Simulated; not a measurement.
# MgCl2 (model structure) sheet: optical absorption

A sheet has no bulk dielectric constant, so the results for MgCl2 (model structure) are given per area. The structure is a model built here, which may or may not match a known phase.

Calculated with an electronic-structure code; DFT, PBE, plane-wave PAW, default files, scalar-relativistic, independent-particle optical response without local fields.

## (1) Starting point

The cell holds 3 atoms: 2 Cl and 1 Mg. Its edges and angles: a = 4.045 Å, b = 4.045 Å, c = 29.505 Å, α = 90.0°, β = 90.0°, γ = 90.0°. All Cd replaced by Mg in a single layer of CdCl2. Vacuum lies along c. The height across the vacuum is the one that the program set for its solve, not the one typed.

## (2) Relaxation

Spectra hang on bond lengths, so the cell is first brought to its minimum.

This step: DFT, PBE, plane-wave PAW, default files, scalar-relativistic, relaxation.

Contents of input.yaml:

```yaml
crystal:
  lattice:
    - [4.04544321, 0.0, 0.0]
    - [0.0, 4.04544321, 0.0]
    - [0.0, 0.0, 18.87485745]
  atoms:
    - { symbol: Cl, position: [0.5, 0.0, 0.42443512] }
    - { symbol: Cl, position: [0.0, 0.5, 0.57556488] }
    - { symbol: Mg, position: [0.0, 0.0, 0.5] }
  periodic: [true, true, false]
kpoints:
  mp_grid: { grid: [7, 7, 1] }
scf:
  occupations: { method: fermi_dirac, width: 0.05 }
hamiltonian:
  xc: pbe
  pseudopotentials: { kind: paw }
output:
  forces: true
  stress: true
relax:
  f_tol: 0.02
  max_steps: 50
  cell: {}
```

Launch:

```sh
dft run input.yaml --threads 4 --pin off --max-ram 8192MiB --backend cpu --events-out ev --progress --plain --runs-dir out
```

Numbers of over 12 decimals in the logs are rounded to 6 here.

The log of the run:

```text
Warning: crystal.periodic: the lattice vector that does not repeat stood 0.000° off the slab's normal, 18.875 Å along it as the deck builds it. The run solves the slab on a vector along the normal, 29.505 Å long, with every atom where it was (on the deck's vector they left 16.02 Å outside them, and the widest stretch free of ions among them is 1.43 Å). A fractional position that the run reports is one of the run's ce [...]
crystal.periodic: the lattice vector that does not repeat stood 0.000° off the slab's normal, 18.875 Å along it as the deck builds it. The run solves the slab on a vector along the normal, 29.505 Å long, with every atom where it was (on the deck's vector they left 16.02 Å outside them, and the widest stretch free of ions among them is 1.43 Å). A fractional position that the run reports is one of the run's cell, which [...]
Engine: dft, x86_64-unknown-linux-gnu
Pseudopotentials: kind: paw
Pseudopotential: Cl, paw, valence charge 7, recommended cutoff 420 eV (normal), Cl.paw
Pseudopotential: Mg, paw, valence charge 10, recommended cutoff 420 eV (normal), Mg.paw
Functional definition: PBE
  parameter kappa = 0.804
  parameter beta = 0.066725
  exchange = pbe_x(kappa = kappa, mu = beta*pi^2/3)
  correlation = pbe_c(beta = beta)
Crystal: 3 atoms, lattice volume = 482.869 Å³
Basis set: ecut = 420 eV, 9467 PW (Γ), exchange–correlation on 60×60×400 points (8 copies of the dense FFT grid, shifted against one another)
Bands: 16, of which v1, the nominal top of the filled ones, is band 12 counted from 1 (11 counted from 0)
Symmetry: 8 space group operations
Space group: P-4m2 (ITA 115), of the structure as read, at distance tolerance 7.8e-5 Å
k-points: 10 of 49
Non-local potential: Cl, projectors of the file, l = 0: 2, l = 1: 2, l = 2: 2
Non-local potential: Mg, projectors of the file, l = 0: 3, l = 1: 2, l = 2: 1
PAW form: soft (Blöchl's): semilocal exchange-correlation on the pseudo side does not see the compensation charge
PAW one-centre angular grid: Cl, 110 points (default); XC on 64 Gauss nodes
PAW one-centre angular grid: Mg, 110 points (default); XC on 64 Gauss nodes
Initial density: superposition of atomic densities (neutral atoms: chi_scale 0, normalization atom), corrected by the library's trained network
Initial wavefunctions: pseudopotential atomic-orbital guess
Functional: x = pbe(κ = 0.804, μ = 0.219515), c = pbe(β = 0.066725)
SCF iter   1: F=—  HF=-4088.028680 eV  |F-HF|=—  |Δ(HF+E_count)|=         —  Δρ=2.48e-4  dr2=6.05e-4  ethr=1.77e-3  ⟨swp⟩=11.0  Hψ=1324  notcnv=0
preconditioner: auto → Resta (q_TF=auto, 1.654 Å⁻¹)  ε∞=1.3  [insulator: Δε(μ)=4.802 eV  Ē_g=11.546 eV  σ=0.050 eV  W_gap=1.00  n_scr=34 (ndim 8)  ℏωp=6.8 eV  f_vac=0.787  D(μ)=0.00/eV (n_scr^D=0)  ε∞_Penn≈1.3  vacuum switching on, ρ_ref=9.7e-3 e/Å³]
SCF iter   2: F=—  HF=-4088.030917 eV  |F-HF|=—  |Δ(HF+E_count)|=   2.24e-3  Δρ=2.23e-4  dr2=5.55e-4  ethr=2.52e-6  ⟨swp⟩=3.8  Hψ=498  notcnv=0
SCF iter   3: F=—  HF=-4088.031032 eV  |F-HF|=—  |Δ(HF+E_count)|=   1.15e-4  Δρ=1.05e-4  dr2=1.01e-4  ethr=2.31e-6  ⟨swp⟩=2.0  Hψ=233  notcnv=0
SCF iter   4: F=—  HF=-4088.031671 eV  |F-HF|=—  |Δ(HF+E_count)|=   6.39e-4  Δρ=5.80e-5  dr2=4.00e-5  ethr=4.19e-7  ⟨swp⟩=3.1  Hψ=303  notcnv=0
SCF iter   5: F=—  HF=-4088.031705 eV  |F-HF|=—  |Δ(HF+E_count)|=   3.33e-5  Δρ=3.18e-5  dr2=1.42e-5  ethr=1.67e-7  ⟨swp⟩=2.1  Hψ=243  notcnv=0
SCF iter   6: F=—  HF=-4088.031702 eV  |F-HF|=—  |Δ(HF+E_count)|=   2.66e-6  Δρ=1.48e-5  dr2=2.72e-6  ethr=5.92e-8  ⟨swp⟩=2.1  Hψ=210  notcnv=0
SCF iter   7: F=—  HF=-4088.031701 eV  |F-HF|=—  |Δ(HF+E_count)|=   7.50e-7  Δρ=4.78e-6  dr2=3.27e-7  ethr=1.13e-8  ⟨swp⟩=2.5  Hψ=241  notcnv=0
SCF iter   8: F=-4088.031701 eV  HF=-4088.031701 eV  |F-HF|=4.94e-9  |Δ(HF+E_count)|=   9.45e-8  Δρ=7.78e-7  dr2=6.89e-9  ethr=4.17e-10  ⟨swp⟩=5.7  Hψ=617  notcnv=0
SCF 1 converged in 8 iterations: F = -4088.031701 eV  dr2 = 6.89e-9
  greatest PAW one-centre occupation: 1.000 electrons in one spin orbital (limit 2), on the Mg atom at site 2 (counted from 0), in its partial waves of l = 0
relax step   1: F+E_penalty+E_count = -4088.03170112 eV  Δ(F+E_penalty+E_count) = +0.000e0 eV  max|allowed force component| = 6.754e-1 eV/Å  Δτ_max = 0.0000 Å  P = -1.868 N/m  Ω = 482.869 Å³  fix = [c, alpha, beta]  reactions: c +0.000 N/m  (8 SCF iters, dr2 threshold 1.00e-7 eV, accepted)
Crystal: 3 atoms, lattice volume = 476.879 Å³
Basis set: ecut = 420 eV, 9315 PW (Γ), exchange–correlation on 60×60×400 points (8 copies of the dense FFT grid, shifted against one another)
Initial density: handed on by an earlier stage of this run
Initial wavefunctions: those handed on with the density
iter 1 solved again at ethr=1.89e-4 eV; its pass at ethr=3.10e-3 eV (dr2=4.54e-2 eV) is discarded
SCF iter   1: F=—  HF=-4088.157305 eV  |F-HF|=—  |Δ(HF+E_count)|=         —  Δρ=2.04e-3  dr2=4.79e-2  ethr=1.89e-4  ⟨swp⟩=2.0  Hψ=1292  notcnv=0
preconditioner: auto → Resta (q_TF=auto, 1.658 Å⁻¹)  ε∞=1.3  [insulator: Δε(μ)=5.110 eV  Ē_g=11.835 eV  σ=0.050 eV  W_gap=1.00  n_scr=34 (ndim 8)  ℏωp=6.8 eV  f_vac=0.795  D(μ)=0.00/eV (n_scr^D=0)  ε∞_Penn≈1.3  vacuum switching on, ρ_ref=1.0e-2 e/Å³]
SCF iter   2: F=—  HF=-4088.142518 eV  |F-HF|=—  |Δ(HF+E_count)|=   1.48e-2  Δρ=9.48e-4  dr2=2.69e-3  ethr=1.89e-4  ⟨swp⟩=3.0  Hψ=296  notcnv=0
SCF iter   3: F=—  HF=-4088.141859 eV  |F-HF|=—  |Δ(HF+E_count)|=   6.59e-4  Δρ=3.77e-4  dr2=4.84e-4  ethr=1.12e-5  ⟨swp⟩=2.8  Hψ=248  notcnv=0
SCF iter   4: F=—  HF=-4088.141830 eV  |F-HF|=—  |Δ(HF+E_count)|=   2.95e-5  Δρ=5.60e-5  dr2=9.91e-6  ethr=2.02e-6  ⟨swp⟩=2.3  Hψ=241  notcnv=0
SCF iter   5: F=—  HF=-4088.141861 eV  |F-HF|=—  |Δ(HF+E_count)|=   3.18e-5  Δρ=1.41e-5  dr2=1.22e-6  ethr=4.13e-8  ⟨swp⟩=3.0  Hψ=291  notcnv=0
SCF iter   6: F=-4088.141861 eV  HF=-4088.141861 eV  |F-HF|=4.50e-8  |Δ(HF+E_count)|=   4.10e-7  Δρ=3.78e-6  dr2=7.99e-8  ethr=1.25e-9  ⟨swp⟩=5.3  Hψ=623  notcnv=0
SCF 2 converged in 6 iterations: F = -4088.141861 eV  dr2 = 7.99e-8
relax step   2: F+E_penalty+E_count = -4088.14186092 eV  Δ(F+E_penalty+E_count) = -1.102e-1 eV  max|allowed force component| = 1.311e-1 eV/Å  Δτ_max = 0.1134 Å  P = -0.781 N/m  Ω = 476.879 Å³  energy of the carried Pulay correction = +1.457e-5 eV  fix = [c, alpha, beta]  reactions: c -0.000 N/m  (6 SCF iters, dr2 threshold 3.00e-7 eV, accepted)
Crystal: 3 atoms, lattice volume = 468.815 Å³
Basis set: ecut = 420 eV, 9203 PW (Γ), exchange–correlation on 60×60×400 points (8 copies of the dense FFT grid, shifted against one another)
iter 1 solved again at ethr=1.05e-5 eV; its pass at ethr=3.10e-3 eV (dr2=2.51e-3 eV) is discarded
SCF iter   1: F=—  HF=-4088.153393 eV  |F-HF|=—  |Δ(HF+E_count)|=         —  Δρ=4.53e-4  dr2=2.56e-3  ethr=1.05e-5  ⟨swp⟩=2.1  Hψ=1249  notcnv=0
preconditioner: auto → Resta (q_TF=auto, 1.662 Å⁻¹)  ε∞=1.3  [insulator: Δε(μ)=5.269 eV  Ē_g=11.940 eV  σ=0.050 eV  W_gap=1.00  n_scr=34 (ndim 8)  ℏωp=6.9 eV  f_vac=0.796  D(μ)=0.00/eV (n_scr^D=0)  ε∞_Penn≈1.3  vacuum switching on, ρ_ref=1.0e-2 e/Å³]
SCF iter   2: F=—  HF=-4088.152562 eV  |F-HF|=—  |Δ(HF+E_count)|=   8.31e-4  Δρ=1.82e-4  dr2=1.30e-4  ethr=1.05e-5  ⟨swp⟩=2.1  Hψ=236  notcnv=0
SCF iter   3: F=—  HF=-4088.152569 eV  |F-HF|=—  |Δ(HF+E_count)|=   6.28e-6  Δρ=7.46e-5  dr2=2.21e-5  ethr=5.43e-7  ⟨swp⟩=2.2  Hψ=237  notcnv=0
SCF iter   4: F=—  HF=-4088.152574 eV  |F-HF|=—  |Δ(HF+E_count)|=   5.22e-6  Δρ=1.20e-5  dr2=8.85e-7  ethr=9.19e-8  ⟨swp⟩=2.5  Hψ=258  notcnv=0
SCF iter   5: F=-4088.152575 eV  HF=-4088.152575 eV  |F-HF|=1.47e-8  |Δ(HF+E_count)|=   7.60e-7  Δρ=3.25e-6  dr2=4.06e-8  ethr=1.25e-9  ⟨swp⟩=5.7  Hψ=645  notcnv=0
SCF 3 converged in 5 iterations: F = -4088.152575 eV  dr2 = 4.06e-8
relax step   3: F+E_penalty+E_count = -4088.15257459 eV  Δ(F+E_penalty+E_count) = -1.071e-2 eV  max|allowed force component| = 4.619e-2 eV/Å  Δτ_max = 0.0191 Å  P = -0.266 N/m  Ω = 468.815 Å³  energy of the carried Pulay correction = +3.447e-5 eV  fix = [c, alpha, beta]  reactions: c -0.000 N/m  (5 SCF iters, dr2 threshold 3.00e-7 eV, accepted)
[...]
relax step   4: F+E_penalty+E_count = -4088.15667338 eV  Δ(F+E_penalty+E_count) = -4.099e-3 eV  max|allowed force component| = 5.904e-2 eV/Å  Δτ_max = 0.0129 Å  P = -0.122 N/m  Ω = 462.191 Å³  energy of the carried Pulay correction = +5.108e-5 eV  fix = [c, alpha, beta]  reactions: c -0.000 N/m  (5 SCF iters, dr2 threshold 1.33e-7 eV, accepted)
[...]
relax step   5: F+E_penalty+E_count = -4088.16083856 eV  Δ(F+E_penalty+E_count) = -4.165e-3 eV  max|allowed force component| = 6.911e-3 eV/Å  Δτ_max = 0.0413 Å  P = +0.033 N/m  Ω = 448.481 Å³  energy of the carried Pulay correction = +8.619e-5 eV  fix = [c, alpha, beta]  reactions: c +0.000 N/m  (6 SCF iters, dr2 threshold 2.18e-7 eV, accepted)
Basis set: ecut = 420 eV, 8843 PW (Γ), exchange–correlation on 54×54×400 points (8 copies of the dense FFT grid, shifted against one another)
Initial wavefunctions: pseudopotential atomic-orbital guess (no wavefunctions were taken with the density)
iter 1 solved again at ethr=2.91e-6 eV; its pass at ethr=3.10e-3 eV (dr2=6.98e-4 eV) is discarded
SCF iter   1: F=—  HF=-4088.160831 eV  |F-HF|=—  |Δ(HF+E_count)|=         —  Δρ=7.64e-6  dr2=3.52e-8  ethr=2.91e-6  ⟨swp⟩=3.9  Hψ=1839  notcnv=0
eigensolver tolerance schedule: the retry pair's looser diagonalisation over-reported the residual by 19835.67 of it (diagonalisation noise at an unbounded share of the residual, at the tolerance the schedule requests for it); recorded, not acted on — ethr = c·dr2/N_el stays at c = 1.0e-1
preconditioner: auto → Resta (q_TF=auto, 1.675 Å⁻¹)  ε∞=1.3  [insulator: Δε(μ)=5.300 eV  Ē_g=11.987 eV  σ=0.050 eV  W_gap=1.00  n_scr=34 (ndim 8)  ℏωp=7.0 eV  f_vac=0.792  D(μ)=0.00/eV (n_scr^D=0)  ε∞_Penn≈1.3  vacuum switching on, ρ_ref=1.0e-2 e/Å³]
SCF iter   2: F=—  HF=-4088.160751 eV  |F-HF|=—  |Δ(HF+E_count)|=   7.95e-5  Δρ=4.06e-6  dr2=1.12e-8  ethr=1.47e-10  ⟨swp⟩=4.9  Hψ=508  notcnv=0
SCF iter   3: F=—  HF=-4088.160751 eV  |F-HF|=—  |Δ(HF+E_count)|=   4.94e-8  Δρ=9.82e-7  dr2=5.41e-9  ethr=4.69e-11  ⟨swp⟩=2.0  Hψ=280  notcnv=0
SCF iter   4: F=—  HF=-4088.160751 eV  |F-HF|=—  |Δ(HF+E_count)|=  9.06e-10  Δρ=3.14e-7  dr2=2.34e-10  ethr=2.25e-11  ⟨swp⟩=2.0  Hψ=216  notcnv=0
SCF iter   5: F=-4088.160751 eV  HF=-4088.160751 eV  |F-HF|=5.46e-12  |Δ(HF+E_count)|=  2.96e-10  Δρ=8.11e-8  dr2=1.35e-11  ethr=1.00e-12  ⟨swp⟩=7.0  Hψ=997  notcnv=0
SCF 6 converged in 5 iterations: F = -4088.160751 eV  dr2 = 1.35e-11
relax step   6: F+E_penalty+E_count = -4088.16075133 eV  Δ(F+E_penalty+E_count) = +8.723e-5 eV  max|allowed force component| = 6.913e-3 eV/Å  Δτ_max = 0.0000 Å  P = +0.033 N/m  Ω = 448.481 Å³  fix = [c, alpha, beta]  reactions: c +0.000 N/m  stress off target by 3.26e-2 N/m on what of the cell is left free  SCF on the basis re-selected at this cell (its energy is not comparable with the rows above)  (5 SCF iters)
basis re-selected at this cell: Δ(F+E_penalty+E_count) = +8.723e-5 eV, ΔP = -0.000 N/m vs the last step (what re-selecting the basis moved, of the pressure what is left beyond the Pulay correction that the steps carried, after the strain that the cell walked since its last selection, with what the two solves' SCF thresholds leave and, on support functions, any second-order correction that the steps lacked; it is no measure of the basis error at this ecutwfc). The dense FFT grid was sized anew with the basis: this SCF ran on 27×27×200 points, the steps before it on 30×30×200, so part of this shift can come from that change (see relax.cell in the input reference). [rest of the remark cut]
SCF converged after 5 iterations
Free energy (F): -4088.160751 eV
Harris-Foulkes:  -4088.160751 eV  (|F-HF|=5.46e-12)
Internal energy: -4088.160751 eV  (E = F + TS)
E sigma→0 (E₀):  -4088.160751 eV
Fermi energy:    -5.347454 eV
--- Per-component energies (eV) ---
  E_band       = -645.963236
  E_kinetic    = 398.501659
  E_local      = -23169.024150  (includes V_loc(G=0)·N_el)
  E_nonlocal   = 152.165339
  E_hartree    = 11138.077415
  E_xc         = -243.453390
  E_vxc        = -281.616606  (∫ρ·V_xc dr)
  E_paw        = -1611.263800  (= ΣΔE_a)
  E_vpaw       = -22.144426  (= ΣTr[D̂ρ^β])
  E_aug_tail   = 0.000175  (compensation charges beyond the density's cutoff)
  E_ewald      = 9246.836000
  E_smearing   = -0.000000  (= −TS)
  E_closure    = 0.000000  (closes the sum)
  Σ components = -4088.160751   (vs F -4088.160751, Δ=0.00e0)
--- Forces (eV/Å), atoms counted from 1 ---
  atom   1  Cl     0.00000000     0.00000000    -0.00691271
  atom   2  Cl     0.00000000     0.00000000     0.00691271
  atom   3  Mg     0.00000000     0.00000000     0.00000000
  max |Σ_I F_I| component: 3.23e-27 eV/Å
--- 2D stress c σ (N/m, compression-positive) ---
        0.032608       0.000000      -0.000000
        0.000000       0.032608       0.000000
       -0.000000       0.000000       0.000000
  P = ½ c Tr σ = 0.0326 N/m
--- Relaxed structure (5 steps of the walk, 5 accepted, 1 SCFs on fresh bases) ---
  F+E_penalty+E_count = -4088.16075133 eV   max|allowed force component| = 6.913e-3 eV/Å   (the final SCF, on the basis selected at the relaxed cell)
  cell:  # Å, volume = 448.4810 Å³
    - [3.898732, 0, 0]
    - [0, 3.898732, 0.0]
    - [0, 0.0, 29.505105]
  atoms:
    - { symbol: Cl, position: [0.500000, 0, 0.274171] }
    - { symbol: Cl, position: [0, 0.500000, 0.365544] }
    - { symbol: Mg, position: [0, 0, 0.319857] }
```

Elapsed: 6.9 s, on 4 threads of Intel Xeon 6975P-C (Granite Rapids), shared host; peak memory 0.69 GiB.

With the open boundary the program solves in a cell lengthened to 29.5 Å along the normal; volumes below are of that cell.

Relaxation path:

| step | energy less that of the first step (eV) | largest force component (eV/Å) | volume (Å³) |
| --- | --- | --- | --- |
| 1 | 0.0000 | 0.6754 | 482.87 |
| 2 | -0.1102 | 0.1311 | 476.88 |
| 3 | -0.1209 | 0.0462 | 468.81 |
| 4 | -0.1250 | 0.0590 | 462.19 |
| 5 | -0.1291 | 0.0069 | 448.48 |
| 6* | -0.1291 | 0.0069 | 448.48 |

Relaxation steps marked * repeat the geometry before them on a plane-wave basis chosen anew for their cell, so energy and pressure can jump there.

The run keeps the 8 symmetry operations that it works with, so distortions that break them were not tested.

| cell as run | before | after | change |
| --- | --- | --- | --- |
| a (Å) | 4.045 | 3.899 | -3.6 % |
| b (Å) | 4.045 | 3.899 | -3.6 % |

The atoms that moved most (Å, along periodic axes as changes of fractional coordinates times the final cell, across vacuum about the mean position):

| atom | dx | dy | dz | length |
| --- | --- | --- | --- | --- |
| Cl1 | 0.000 | 0.000 | 0.078 | 0.078 |
| Cl2 | 0.000 | 0.000 | -0.078 | 0.078 |

The relaxed structure:

```cif
data_structure
_symmetry_space_group_name_H-M 'P 1'
_symmetry_Int_Tables_number 1
_cell_length_a 3.8987
_cell_length_b 3.8987
_cell_length_c 29.5051
_cell_angle_alpha 90.000
_cell_angle_beta 90.000
_cell_angle_gamma 90.000
_cell_volume 448.48
loop_
_atom_site_label
_atom_site_type_symbol
_atom_site_fract_x
_atom_site_fract_y
_atom_site_fract_z
_atom_site_occupancy
Cl1 Cl 0.50000 0.00000 0.27417 1
Cl2 Cl 0.00000 0.50000 0.36554 1
Mg3 Mg 0.00000 0.00000 0.31986 1
```

The relaxation ends with a largest force component of 0.0069 eV/Å.

(Part 1 of 2 ends here.)

[Logs are printed without paths, hosts, clocks, repeated set-up lines and the standing remarks that a program may print on its own settings, such as how far it seeks lower states.]

[Hosts, paths, dates, database ids (printed as entryN), source tags and the programs' standing remarks are cut or masked in the printed files.]
